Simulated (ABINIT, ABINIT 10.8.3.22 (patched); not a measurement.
## How slowly RPA converges: BP (F-43m)

How does the RPA correlation energy of BP (F-43m) approach its basis limit?

Method: PBE and many-body steps on it, plane waves, in ABINIT 10.8.3.22 (patched build).

This is a report of a sequence of runs, with most program output left out.

**1. Set-up**

Symmetry: F-43m, No. 216, cubic system. Conventional cell: a = 4.538 Å, b = 4.538 Å, c = 4.538 Å, α = 90.00°, β = 90.00°, γ = 90.00°. B has 4 P at 1.97 Å nearest. Nearest to P lie 4 B at 1.97 Å. Farther neighbours are not listed.

The cell and positions come from the Crystallography Open Database and are kept as given unless a step says otherwise.

**2. Empty states on the mesh, 4×4×4 mesh, 111 bands**

This step: ABINIT 10.8.3.22 (patched build); DFT, PBE, plane waves, norm-conserving pseudopotentials.

The sums over transitions need many empty states on a uniform mesh; this step solves for them.

The input, run.abi:

```
acell 3*1.0 Angstrom
rprim 
  0.000000000000 2.269000000000 2.269000000000
  2.269000000000 0.000000000000 2.269000000000
  2.269000000000 2.269000000000 0.000000000000
ntypat 2
znucl 5 15
natom 2
typat 1 2
xred 
  0.000000000000 0.000000000000 0.000000000000
  0.250000000000 0.250000000000 0.250000000000
pp_dirpath "pseudos"
pseudos "B.upf, P.upf"
ecut 34
ngkpt 4 4 4
nshiftk 1
shiftk 0 0 0
kptopt 1
chksymbreak 0
iscf -2
irdden 1
istwfk *1
nband 111
nbdbuf 10
tolwfr 1e-09
nstep 60
prtvol 0
indata_prefix "in"
outdata_prefix "out"
tmpdata_prefix "tmp"
```

Started as:

```console
$ abinit run.abi > log
```

The job ended after 29 s (1 MPI rank of Arm Neoverse V1, shared host; peak memory 0.08 GiB).

Numbers from this step:

```yaml
gap: 1.347 eV
k_of_the_valence_top: 0, 0, 0
k_of_the_conduction_bottom: 0.5, 0.5, 0
least_direct_gap: 3.407 eV
k_points_computed: 8
lowest_point_of_the_top_converged_band_above_the_valence_top: 131.7203 eV
```

On this mesh the gap is 1.347 eV.

The density comes from a self-consistent run that is not shown.

**3. RPA energy: 4×4×4 mesh, 20 bands, screening to 54.4 eV**

The RPA dielectric matrix is built and inverted for each q.

This step: RPA screening on PBE, plane waves, norm-conserving pseudopotentials.

run.abi, as its differences from that of step 2:

```diff
@@ -20,10 +20,15 @@
 chksymbreak 0
-iscf -2
-irdden 1
 istwfk *1
-nband 111
-nbdbuf 10
-tolwfr 1e-09
-nstep 60
-prtvol 0
+occopt 1
+irdwfk 1
+optdriver 3
+nband 20
+ecuteps 2
+inclvkb 2
+awtr 1
+symchi 1
+gwcalctyp 1
+nfreqre 0
+nfreqim 8
+gwrpacorr 1
 indata_prefix "in"
```

Started as:

```console
$ abinit run.abi > log
```

It took 2.8 s on 1 MPI rank; peak memory 0.08 GiB.

Numbers from this step:

| Property | Result |
| --- | --- |
| ε∞ with local fields, on this mesh, along the program's q direction | 13.31 |
| the same without local fields | 13.90 |
| plasma frequency | 21.73 eV |
| plane waves in the screening matrix | 15 |
| RPA correlation energy | -7.217 eV |

Local fields lower ε∞ by 4 %. On a Γ-centred mesh this coarse the value itself is usually too large, while a short band sum pulls it down.

**4. RPA energy: 4×4×4 mesh, 38 bands, screening to 89.8 eV**

run.abi, as its differences from that of step 3:

```diff
@@ -24,4 +24,4 @@
 optdriver 3
-nband 20
-ecuteps 2
+nband 38
+ecuteps 3.3
 inclvkb 2
```

Started as:

```console
$ abinit run.abi > log
```

Run time: 6.8 s. Hardware: 1 MPI rank; peak memory 0.13 GiB.

This step gave:

- ε∞ with local fields, on this mesh, along the program's q direction: 12.76
- the same without local fields: 13.91
- plasma frequency: 21.73 eV
- plane waves in the screening matrix: 59
- RPA correlation energy: -10.32 eV

**5. RPA energy: 4×4×4 mesh, 67 bands, screening to 136.1 eV**

run.abi, as its differences from that of step 4:

```diff
@@ -24,4 +24,4 @@
 optdriver 3
-nband 38
-ecuteps 3.3
+nband 67
+ecuteps 5
 inclvkb 2
```

Started as:

```console
$ abinit run.abi > log
```

Wall time 12 s (1 MPI rank); peak memory 0.18 GiB.

Numbers from this step:

| Property | Result |
| --- | --- |
| ε∞ with local fields, on this mesh, along the program's q direction | 12.77 |
| the same without local fields | 13.91 |
| plasma frequency | 21.73 eV |
| plane waves in the screening matrix | 65 |
| RPA correlation energy | -11.31 eV |

**6. RPA energy: 4×4×4 mesh, 101 bands, screening to 179.6 eV**

run.abi, as its differences from that of step 5:

```diff
@@ -24,4 +24,4 @@
 optdriver 3
-nband 67
-ecuteps 5
+nband 101
+ecuteps 6.6
 inclvkb 2
```

Started as:

```console
$ abinit run.abi > log
```

Wall time 29 s (1 MPI rank); peak memory 0.25 GiB.

Numbers from this step:

| Property | Result |
| --- | --- |
| ε∞ with local fields, on this mesh, along the program's q direction | 12.75 |
| the same without local fields | 13.91 |
| plasma frequency | 21.73 eV |
| plane waves in the screening matrix | 137 |
| RPA correlation energy | -12.09 eV |

**7. RPA energy: 4×4×4 mesh, 38 bands, screening to 136.1 eV, 4 frequencies**

run.abi, as its differences from that of step 6:

```diff
@@ -24,4 +24,4 @@
 optdriver 3
-nband 101
-ecuteps 6.6
+nband 38
+ecuteps 5
 inclvkb 2
@@ -31,3 +31,3 @@
 nfreqre 0
-nfreqim 8
+nfreqim 4
 gwrpacorr 1
```

Started as:

```console
$ abinit run.abi > log
```

The job ended after 6.5 s (1 MPI rank; peak memory 0.13 GiB).

This step gave:

```yaml
eps_infinity_with_local_fields_on_this_mesh_along_the_program_s_q_direction: 12.76
the_same_without_local_fields: 13.91
plasma_frequency: 21.73 eV
plane_waves_in_the_screening_matrix: 65
rpa_correlation_energy: -10.36 eV
```

**8. The rungs together**

Times are wall times on 1 MPI rank of Arm Neoverse V1, shared host, good to a factor of about two.

```tsv
bands	cutoff (eV)	plane waves	frequencies	E_c (eV/atom)	time
20	54.4	15	8	-3.609	2.8 s
38	89.8	59	8	-5.160	6.8 s
67	136.1	65	8	-5.656	12 s
101	179.6	137	8	-6.045	29 s
38	136.1	65	4	-5.180	6.5 s
```

**9. Results**

- 4×4×4 mesh, 20 bands, screening to 54.4 eV: -3.609 eV/atom
- 4×4×4 mesh, 38 bands, screening to 89.8 eV: -5.160 eV/atom
- 4×4×4 mesh, 67 bands, screening to 136.1 eV: -5.656 eV/atom
- 4×4×4 mesh, 101 bands, screening to 179.6 eV: -6.045 eV/atom
- limit by the two highest rungs: -6.80 eV/atom

In words: Rows off the diagonal of bands and cutoff are checks and stay out of the ladder. The energy is still falling: −0.389 eV/atom over the last rung. A line in cutoff^(−3/2) puts the limit near -6.80 eV/atom, 12 % beyond the top rung; the pair below gives -6.23, so the estimate is rough. The value holds the valence electrons of these pseudopotentials alone, on one mesh; differences between structures converge far faster than the total.

[Paths, hosts, dates, memory and timing lines, banners, echoed tables and standing remarks are left out of the program output.]

[Logs are printed without paths, hosts, clocks, repeated set-up lines and the standing remarks that a program may print on its own settings, such as how far it seeks lower states.]

[Runs of the session that timed out or met a known fault of the program may be left out.]

[Hosts, paths, dates, database ids (printed as entryN), source tags and the programs' standing remarks are cut or masked in the printed files.]

[G0W0 gaps are taken among the corrected bands and points alone; a level outside them can change the order at an edge.]

[Where the unnamed code stands beside ABINIT at settings called matched, ABINIT's density can come from a denser mesh and the files from another edition; pairs whose starting gaps differed by over 0.03 eV were left out, so agreement reads better than it is.]
